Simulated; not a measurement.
# Ru_Al (−1) in a 80-atom cell of Al2O3 (R-3c)

How does the lattice of Al2O3 (R-3c) respond to Ru_Al at charge −1, and which states lie at the filling edge? The model is a cell of 80 host atoms with 1 Al taken out and 1 Ru put in.

Program: an electronic-structure code. Level of theory: plane-wave PAW DFT, PBEsol; relaxation and single points of a defect supercell at fixed charge in a uniform background. Results are calculated unless marked as measured.

**1. Set-up**

The cell holds 80 atoms: 31 Al, 1 Ru and 48 O. Its edges and angles: a = 10.278 Å, b = 10.278 Å, c = 10.278 Å, α = 55.3°, β = 55.3°, γ = 55.3°. It derives from Al2O3 (space group R-3c). Nearest the centre at fractional (0.426, 0.426, 0.426): Ru2 at 0.00 Å, O49 at 1.86 Å, O20 at 1.86 Å, O26 at 1.86 Å, O47 at 1.97 Å, O25 at 1.97 Å, O18 at 1.97 Å, Al1 at 2.66 Å. The cell carries charge −1.

Known beforehand: the electronic dielectric constant, (3.29, 3.29, 3.26), and the static one, (9.66, 9.66, 11.75), from a response run on this crystal (DFPT, PBEsol) at that run's own cell.

The cell's shortest repeat is 9.5 Å.

**2. Geometry, PBEsol**

Random displacements of about 0.05 Å break the site symmetry at the start, so that the relaxation can reach a distorted minimum if there is one. Forces are taken at one point at (¼, ¼, ¼). The cell holds 1 electron more than the neutral one, with a uniform background that keeps it neutral on the whole.

Input file qm1.relax/input.yaml:

```yaml
crystal:
  lattice:
    - [4.77330533, 2.75586912, 8.67524507]
    - [-4.77330533, 2.75586912, 8.67524507]
    - [0.0, -5.51173823, 8.67524507]
  atoms:
    - { symbol: Al, position: [0.3239766, 0.3239766, 0.3239766] }
    - { symbol: Ru, position: [0.4260234, 0.4260234, 0.4260234] }
    - { symbol: Al, position: [0.0739766, 0.0739766, 0.0739766] }
    - { symbol: Al, position: [0.1760234, 0.1760234, 0.1760234] }
    - { symbol: O, position: [0.22208415, 0.02791585, 0.375] }
    - { symbol: O, position: [0.47208415, 0.125, 0.27791585] }
    - { symbol: O, position: [0.02791585, 0.375, 0.22208415] }
    - { symbol: O, position: [0.375, 0.22208415, 0.02791585] }
    - { symbol: O, position: [0.125, 0.27791585, 0.47208415] }
    - { symbol: O, position: [0.27791585, 0.47208415, 0.125] }
    - { symbol: Al, position: [0.3239766, 0.3239766, 0.8239766] }
    - { symbol: Al, position: [0.4260234, 0.4260234, 0.9260234] }
    - { symbol: Al, position: [0.0739766, 0.0739766, 0.5739766] }
    - { symbol: Al, position: [0.1760234, 0.1760234, 0.6760234] }
    - { symbol: O, position: [0.22208415, 0.02791585, 0.875] }
    - { symbol: O, position: [0.47208415, 0.125, 0.77791585] }
    - { symbol: O, position: [0.02791585, 0.375, 0.72208415] }
    - { symbol: O, position: [0.375, 0.22208415, 0.52791585] }
    - { symbol: O, position: [0.125, 0.27791585, 0.97208415] }
    - { symbol: O, position: [0.27791585, 0.47208415, 0.625] }
    - { symbol: Al, position: [0.3239766, 0.8239766, 0.3239766] }
    - { symbol: Al, position: [0.4260234, 0.9260234, 0.4260234] }
    - { symbol: Al, position: [0.0739766, 0.5739766, 0.0739766] }
    - { symbol: Al, position: [0.1760234, 0.6760234, 0.1760234] }
    - { symbol: O, position: [0.22208415, 0.52791585, 0.375] }
    - { symbol: O, position: [0.47208415, 0.625, 0.27791585] }
    - { symbol: O, position: [0.02791585, 0.875, 0.22208415] }
    - { symbol: O, position: [0.375, 0.72208415, 0.02791585] }
    - { symbol: O, position: [0.125, 0.77791585, 0.47208415] }
    - { symbol: O, position: [0.27791585, 0.97208415, 0.125] }
    - { symbol: Al, position: [0.3239766, 0.8239766, 0.8239766] }
    - { symbol: Al, position: [0.4260234, 0.9260234, 0.9260234] }
    - { symbol: Al, position: [0.0739766, 0.5739766, 0.5739766] }
    - { symbol: Al, position: [0.1760234, 0.6760234, 0.6760234] }
    - { symbol: O, position: [0.22208415, 0.52791585, 0.875] }
    - { symbol: O, position: [0.47208415, 0.625, 0.77791585] }
    - { symbol: O, position: [0.02791585, 0.875, 0.72208415] }
    - { symbol: O, position: [0.375, 0.72208415, 0.52791585] }
    - { symbol: O, position: [0.125, 0.77791585, 0.97208415] }
    - { symbol: O, position: [0.27791585, 0.97208415, 0.625] }
    - { symbol: Al, position: [0.8239766, 0.3239766, 0.3239766] }
    - { symbol: Al, position: [0.9260234, 0.4260234, 0.4260234] }
    - { symbol: Al, position: [0.5739766, 0.0739766, 0.0739766] }
    - { symbol: Al, position: [0.6760234, 0.1760234, 0.1760234] }
    - { symbol: O, position: [0.72208415, 0.02791585, 0.375] }
    - { symbol: O, position: [0.97208415, 0.125, 0.27791585] }
    - { symbol: O, position: [0.52791585, 0.375, 0.22208415] }
    - { symbol: O, position: [0.875, 0.22208415, 0.02791585] }
    - { symbol: O, position: [0.625, 0.27791585, 0.47208415] }
    - { symbol: O, position: [0.77791585, 0.47208415, 0.125] }
    - { symbol: Al, position: [0.8239766, 0.3239766, 0.8239766] }
    - { symbol: Al, position: [0.9260234, 0.4260234, 0.9260234] }
    - { symbol: Al, position: [0.5739766, 0.0739766, 0.5739766] }
    - { symbol: Al, position: [0.6760234, 0.1760234, 0.6760234] }
    - { symbol: O, position: [0.72208415, 0.02791585, 0.875] }
    - { symbol: O, position: [0.97208415, 0.125, 0.77791585] }
    - { symbol: O, position: [0.52791585, 0.375, 0.72208415] }
    - { symbol: O, position: [0.875, 0.22208415, 0.52791585] }
    - { symbol: O, position: [0.625, 0.27791585, 0.97208415] }
    - { symbol: O, position: [0.77791585, 0.47208415, 0.625] }
    - { symbol: Al, position: [0.8239766, 0.8239766, 0.3239766] }
    - { symbol: Al, position: [0.9260234, 0.9260234, 0.4260234] }
    - { symbol: Al, position: [0.5739766, 0.5739766, 0.0739766] }
    - { symbol: Al, position: [0.6760234, 0.6760234, 0.1760234] }
    - { symbol: O, position: [0.72208415, 0.52791585, 0.375] }
    - { symbol: O, position: [0.97208415, 0.625, 0.27791585] }
    - { symbol: O, position: [0.52791585, 0.875, 0.22208415] }
    - { symbol: O, position: [0.875, 0.72208415, 0.02791585] }
    - { symbol: O, position: [0.625, 0.77791585, 0.47208415] }
    - { symbol: O, position: [0.77791585, 0.97208415, 0.125] }
    - { symbol: Al, position: [0.8239766, 0.8239766, 0.8239766] }
    - { symbol: Al, position: [0.9260234, 0.9260234, 0.9260234] }
    - { symbol: Al, position: [0.5739766, 0.5739766, 0.5739766] }
    - { symbol: Al, position: [0.6760234, 0.6760234, 0.6760234] }
    - { symbol: O, position: [0.72208415, 0.52791585, 0.875] }
    - { symbol: O, position: [0.97208415, 0.625, 0.77791585] }
    - { symbol: O, position: [0.52791585, 0.875, 0.72208415] }
    - { symbol: O, position: [0.875, 0.72208415, 0.52791585] }
    - { symbol: O, position: [0.625, 0.77791585, 0.97208415] }
    - { symbol: O, position: [0.77791585, 0.97208415, 0.625] }
  host:
    repeats: [2, 2, 2]
    atoms:
      - { symbol: Al, position: [0.6479532, 0.6479532, 0.6479532] }
      - { symbol: Al, position: [0.8520468, 0.8520468, 0.8520468] }
      # ... 8 more atoms of the perfect host
total_charge: -1
basis:
  ecutwfc: 420
  xc_grid: 2
hamiltonian:
  xc: pbesol
  pseudopotentials: { kind: paw, paw: { folder: soft_1 }, xc_functional: pbe }
kpoints:
  mp_grid: { grid: [1, 1, 1], shift: [0.25, 0.25, 0.25] }
scf:
  occupations: { method: fixed }
  max_iter: 60
output:
  forces: true
  charged_corrections:
    epsilon: [3.29, 3.29, 3.26]
    static_epsilon: [9.66, 9.66, 11.75]
    defect_position: [0.426023, 0.426023, 0.426023]
relax:
  f_tol: 0.02
  max_steps: 80
  random_displacement: { amplitude: 0.05, seed: 9174 }
checkpoint:
  write: "../qm1.relax.run"
  compress: false
  write_wavefunctions: true
  write_every: 100000
```

Launch:

```bash
$ dft run input.yaml --threads 4 --pin off --max-ram 15073MiB --backend cpu --events-out ev --progress --plain --runs-dir out
```

Numbers of over 12 decimals in the logs are rounded to 6 here.

The log of the run:

```text
[... repeated set-up lines and file paths are left out, and long positions are rounded to six places ...]
Engine: dft, aarch64-unknown-linux-gnu
Pseudopotentials: kind: paw
Pseudopotential: Al, paw, valence charge 3, recommended cutoff 420 eV (normal), soft_1/Al.paw
Pseudopotential: Ru, paw, valence charge 16, recommended cutoff 420 eV (normal), soft_1/Ru.paw
Pseudopotential: O, paw, valence charge 6, recommended cutoff 420 eV (normal), soft_1/O.paw
Functional definition: PBEsol
  exchange = pbesol_x
  correlation = pbesol_c
Crystal: 80 atoms, lattice volume = 684.717 Å³
Basis set: ecut = 420 eV, 13355 PW (Γ), exchange–correlation on 144×144×144 points (8 copies of the dense FFT grid, shifted against one another)
Bands: 279, of which v1, the nominal top of the filled ones, is band 199 counted from 1 (198 counted from 0)
Symmetry: 1 space group operations
k-points: 1
Non-local potential: Al, projectors of the file, l = 0: 2, l = 1: 2, l = 2: 1
Non-local potential: Ru, projectors of the file, l = 0: 3, l = 1: 2, l = 2: 2, l = 3: 1
Non-local potential: O, projectors of the file, l = 0: 2, l = 1: 2, l = 2: 1
PAW form: soft (Blöchl's): semilocal exchange-correlation on the pseudo side does not see the compensation charge
PAW frozen core: Al, regenerated for the run's functional, and the local potential with it (the file was generated under x = pbe(κ = 0.804, μ = 0.219515), c = pbe(β = 0.066725))
PAW frozen core: Ru, regenerated for the run's functional, and the local potential with it (the file was generated under x = pbe(κ = 0.804, μ = 0.219515), c = pbe(β = 0.066725))
PAW frozen core: O, regenerated for the run's functional, and the local potential with it (the file was generated under x = pbe(κ = 0.804, μ = 0.219515), c = pbe(β = 0.066725))
PAW one-centre angular grid: Al, 110 points (default); XC on 64 Gauss nodes
PAW one-centre angular grid: Ru, 590 points (default); XC on 64 Gauss nodes
PAW one-centre angular grid: O, 110 points (default); XC on 64 Gauss nodes
Initial density: superposition of atomic densities (chi_scale 0.1, normalization cell, long waves kept (reshape's long-wave potential 0.26 eV rms))
Initial wavefunctions: pseudopotential atomic-orbital guess
Functional: x = pbesol(κ = 0.804, μ = 0.123457), c = pbesol(β = 0.046)
SCF iter   1: F=—  HF=-49126.407849 eV  |F-HF|=—  |Δ(HF+E_count)|=         —  Δρ=1.14e-1  dr2=9.09e1  ethr=3.10e-3  ⟨swp⟩=5.0  Hψ=839  notcnv=0  defer=77
preconditioner: auto → Resta (q_TF=auto, 2.492 Å⁻¹)  ε∞=3.4  [insulator: Δε(μ)=3.199 eV  Ē_g=18.064 eV  n_scr=174 (ndim 8)  ℏωp=28.0 eV  f_vac=0.000  ε∞_Penn≈3.4]
SCF iter   2: F=—  HF=-49102.589608 eV  |F-HF|=—  |Δ(HF+E_count)|=    2.38e1  Δρ=4.17e-2  dr2=7.15e0  ethr=3.10e-3  ⟨swp⟩=3.0  Hψ=496  notcnv=0  defer=77
SCF iter   3: F=—  HF=-49101.042451 eV  |F-HF|=—  |Δ(HF+E_count)|=    1.55e0  Δρ=2.02e-2  dr2=1.59e0  ethr=1.80e-3  ⟨swp⟩=2.0  Hψ=291  notcnv=0  defer=76
SCF iter   4: F=—  HF=-49100.771568 eV  |F-HF|=—  |Δ(HF+E_count)|=   2.71e-1  Δρ=4.27e-3  dr2=9.28e-2  ethr=4.01e-4  ⟨swp⟩=2.0  Hψ=487  notcnv=0  defer=78
SCF iter   5: F=—  HF=-49100.755195 eV  |F-HF|=—  |Δ(HF+E_count)|=   1.64e-2  Δρ=1.20e-3  dr2=6.06e-3  ethr=2.33e-5  ⟨swp⟩=3.0  Hψ=384  notcnv=0  defer=78
SCF iter   6: F=—  HF=-49100.757915 eV  |F-HF|=—  |Δ(HF+E_count)|=   2.72e-3  Δρ=3.83e-4  dr2=1.02e-3  ethr=1.52e-6  ⟨swp⟩=2.0  Hψ=479  notcnv=0  defer=78
SCF iter   7: F=—  HF=-49100.757998 eV  |F-HF|=—  |Δ(HF+E_count)|=   8.33e-5  Δρ=1.58e-4  dr2=1.99e-4  ethr=2.55e-7  ⟨swp⟩=3.0  Hψ=405  notcnv=0  defer=78
SCF iter   8: F=-49100.757987 eV  HF=-49100.757985 eV  |F-HF|=2.38e-6  |Δ(HF+E_count)|=   1.32e-5  Δρ=3.52e-5  dr2=9.72e-6  ethr=2.51e-9  ⟨swp⟩=4.0  Hψ=890  notcnv=0
SCF 1 converged in 8 iterations: F = -49100.757987 eV  dr2 = 9.72e-6
  greatest PAW one-centre occupation: 1.000 electrons in one spin orbital (limit 2), on the Ru atom at site 1 (counted from 0), in its partial waves of l = 0
relax step   1: F+E_penalty+E_count = -49100.75798741 eV  Δ(F+E_penalty+E_count) = +0.000e0 eV  max|allowed force component| = 7.973e0 eV/Å  Δτ_max = 0.0000 Å  (8 SCF iters, dr2 threshold 1.00e-5 eV, accepted)
[... the SCF cycles and remarks between the steps are left out from here to the last step ...]
relax step   2: F+E_penalty+E_count = -49103.77381810 eV  Δ(F+E_penalty+E_count) = -3.016e0 eV  max|allowed force component| = 2.606e0 eV/Å  Δτ_max = 0.1063 Å  (6 SCF iters, dr2 threshold 1.00e-4 eV, accepted)
relax step   3: F+E_penalty+E_count = -49104.81933394 eV  Δ(F+E_penalty+E_count) = -1.046e0 eV  max|allowed force component| = 3.548e-1 eV/Å  Δτ_max = 0.0963 Å  (6 SCF iters, dr2 threshold 1.00e-4 eV, accepted)
relax step   4: F+E_penalty+E_count = -49104.86869685 eV  Δ(F+E_penalty+E_count) = -4.936e-2 eV  max|allowed force component| = 7.907e-2 eV/Å  Δτ_max = 0.0277 Å  (6 SCF iters, dr2 threshold 7.87e-6 eV, accepted)
SCF iter   1: F=—  HF=-49104.870404 eV  |F-HF|=—  |Δ(HF+E_count)|=         —  Δρ=3.16e-4  dr2=8.12e-4  ethr=1.92e-6  ⟨swp⟩=4.0  Hψ=535  notcnv=0  defer=78
SCF iter   2: F=—  HF=-49104.870192 eV  |F-HF|=—  |Δ(HF+E_count)|=   2.12e-4  Δρ=1.64e-4  dr2=2.30e-4  ethr=2.04e-7  ⟨swp⟩=1.0  Hψ=287  notcnv=0  defer=77
SCF iter   3: F=—  HF=-49104.870112 eV  |F-HF|=—  |Δ(HF+E_count)|=   8.01e-5  Δρ=4.58e-5  dr2=1.30e-5  ethr=5.77e-8  ⟨swp⟩=2.0  Hψ=350  notcnv=0  defer=76
SCF iter   4: F=—  HF=-49104.870604 eV  |F-HF|=—  |Δ(HF+E_count)|=   4.92e-4  Δρ=1.80e-5  dr2=2.04e-6  ethr=3.27e-9  ⟨swp⟩=2.0  Hψ=390  notcnv=0  defer=76
SCF iter   5: F=—  HF=-49104.870603 eV  |F-HF|=—  |Δ(HF+E_count)|=   4.82e-7  Δρ=4.97e-6  dr2=1.59e-7  ethr=5.12e-10  ⟨swp⟩=2.0  Hψ=401  notcnv=0  defer=76
SCF iter   6: F=-49104.870603 eV  HF=-49104.870603 eV  |F-HF|=1.53e-8  |Δ(HF+E_count)|=   2.12e-8  Δρ=2.13e-6  dr2=2.69e-8  ethr=2.51e-11  ⟨swp⟩=4.0  Hψ=795  notcnv=0
SCF 5 converged in 6 iterations: F = -49104.870603 eV  dr2 = 2.69e-8
relax step   5: F+E_penalty+E_count = -49104.87060327 eV  Δ(F+E_penalty+E_count) = -1.906e-3 eV  max|allowed force component| = 7.980e-3 eV/Å  Δτ_max = 0.0033 Å  (6 SCF iters, accepted)
NSCF: frozen V_eff on 1 k-points
the band table was solved once a step of the walk had ended and its energy, with any forces and stress, was formed, with the checks that follow a solve (1440 applications of the Hamiltonian). They found nothing against the state; [...]
SCF converged after 6 iterations
Free energy (F): -49104.870603 eV
Harris-Foulkes:  -49104.870603 eV  (|F-HF|=1.53e-8)
Internal energy: -49104.870603 eV  (E = F + TS)
E sigma→0 (E₀):  -49104.870603 eV
Fermi energy:    11.225229 eV
--- Per-component energies (eV) ---
  E_band       = 308.109666
  E_kinetic    = 9554.940602
  E_local      = -18184.655373  (includes V_loc(G=0)·N_el)
  E_nonlocal   = 3245.022409
  E_hartree    = 6911.009217
  E_xc         = -4820.962523
  E_vxc        = -5611.491113  (∫ρ·V_xc dr)
  E_paw        = -25169.070797  (= ΣΔE_a)
  E_vpaw       = -2517.757490  (= ΣTr[D̂ρ^β])
  E_aug_tail   = 0.038759  (compensation charges beyond the density's cutoff)
  E_ewald      = -20643.733326
  E_core_change = 2.540427  (= ΣΔE_core)
  E_smearing   = -0.000000  (= −TS)
  E_closure    = -0.000000  (closes the sum)
  E_deformation_potential = -18.804681  (in the stress; not in F)
  Σ components = -49104.870603   (vs F -49104.870603, Δ=0.00e0)
--- Forces (eV/Å), atoms counted from 1 ---
  atom   1  Al     0.00004812    -0.00017952    -0.00733082
  atom   2  Ru     0.00017939     0.00040186     0.00797978
  [... 15 atoms left out ...]
  atom  18  O      0.00042996    -0.00106164     0.00227708
  [... 1 atom left out ...]
  atom  20  O     -0.00031422     0.00082502     0.00109308
  [... 4 atoms left out ...]
  atom  25  O     -0.00042753    -0.00164754     0.00153912
  atom  26  O      0.00128263    -0.00128787     0.00143891
  [... 20 atoms left out ...]
  atom  47  O     -0.00045474     0.00177828     0.00097890
  [... 1 atom left out ...]
  atom  49  O     -0.00065477     0.00082625     0.00149675
  [... 3 atoms left out ...]
  atom  53  Al    -0.00224583     0.00255312     0.00087314
  [... 9 atoms left out ...]
  atom  63  Al    -0.00001801    -0.00315979     0.00053085
  [... 17 atoms left out ...]
  max |Σ_I F_I| component: 1.94e-5 eV/Å
--- Charged-cell corrections in eV (Makov–Payne, q = -1.000 e, ε = [9.660, 9.660, 11.750]) ---
  F (periodic)     = -49104.870603  (uncorrected; the corrections below are reported, never added to it)
  E_corr1          = +0.228800  (monopole, q²α_M/2ε̄L, of the cell on which ε is isotropic)
  F Makov-Payne    = -49104.641804  (F + E_corr1; no measured alignment; for a localised charge, not one spread in a band: unchecked)
  no potential alignment in this run, which stands beside a crystal: run the host's input off dft write-host-input, and read the two finished runs by dft place-levels (neither reads a slab, a wire or a sheet, whose cell leaves a vacuum)
--- Band table (eV) ---
  k-point 0: bands = ["-60.4462", "-30.6249", "-30.6039", "-30.6038", [... 271 left out ...] "20.8042", "20.8196", "20.9318", "20.9469"]
--- Relaxed structure (5 steps of the walk, 5 accepted, 0 SCFs on fresh bases) ---
  F+E_penalty+E_count = -49104.87060327 eV   max|allowed force component| = 7.980e-3 eV/Å
  atoms:
    - { symbol: Al, position: [0.324797, 0.325265, 0.324941] }
    - { symbol: Ru, position: [0.422322, 0.422797, 0.422477] }
    [... 15 atoms left out ...]
    - { symbol: O, position: [0.373570, 0.205326, 0.534388] }
    [... 1 atom left out ...]
    - { symbol: O, position: [0.264116, 0.476239, 0.641591] }
    [... 4 atoms left out ...]
    - { symbol: O, position: [0.204867, 0.534732, 0.373692] }
    - { symbol: O, position: [0.475765, 0.641916, 0.264255] }
    [... 20 atoms left out ...]
    - { symbol: O, position: [0.534254, 0.374024, 0.205024] }
    [... 1 atom left out ...]
    - { symbol: O, position: [0.641429, 0.264581, 0.475925] }
    [... 3 atoms left out ...]
    - { symbol: Al, position: [0.573680, 0.078134, 0.572959] }
    [... 9 atoms left out ...]
    - { symbol: Al, position: [0.572804, 0.574147, 0.077826] }
    [... 17 atoms left out ...]
```

Run time: 38 s. Hardware: 4 threads of Arm Neoverse V2, shared host; peak memory 1.4 GiB.

The steps of the relaxation:

| step | energy less that of the first step (eV) | largest force component (eV/Å) |
| --- | --- | --- |
| 1 | 0.0000 | 7.9733 |
| 2 | -3.0158 | 2.6060 |
| 3 | -4.0613 | 0.3548 |
| 4 | -4.1107 | 0.0791 |
| 5 | -4.1126 | 0.0080 |

The atoms that moved most (Å, from the sites as typed, ahead of the random displacement, the mean shift of all atoms taken out):

```
atom      dx      dy      dz  length
 O26  -0.061   0.132   0.057   0.156
 O20  -0.083  -0.118   0.057   0.156
 O49   0.144  -0.013   0.057   0.156
 O18   0.075  -0.086  -0.105   0.155
 O25  -0.112  -0.022  -0.105   0.155
 O47   0.037   0.108  -0.105   0.155
 Ru2   0.000   0.000  -0.094   0.094
 O67  -0.008   0.017   0.034   0.039
```

The largest force component ends at 0.0080 eV/Å, within the tolerance of 0.02 eV/Å. The energy fell by 4.11 eV, counted from the randomly displaced start.

Neighbours of Ru2 at the end:

| atom | distance (Å) |
| --- | --- |
| O49 | 2.060 |
| O20 | 2.060 |
| O26 | 2.060 |
| O47 | 2.065 |
| O25 | 2.065 |
| O18 | 2.065 |
| Al1 | 2.538 |
| Al33 | 2.756 |
| Al63 | 2.757 |
| Al53 | 2.757 |

(Continued in part 2 of 2.)

[Logs are printed without paths, hosts, clocks, repeated set-up lines and the standing remarks that a program may print on its own settings, such as how far it seeks lower states.]

[Hosts, paths, dates, database ids (printed as entryN), source tags and the programs' standing remarks are cut or masked in the printed files.]

[A defect's name tells the site on which it was built; relaxed atoms can leave that site.]

[For some hosts the program warned that the k-mesh of the response run may be too coarse for force constants and the static dielectric constant; such warnings are not shown here.]
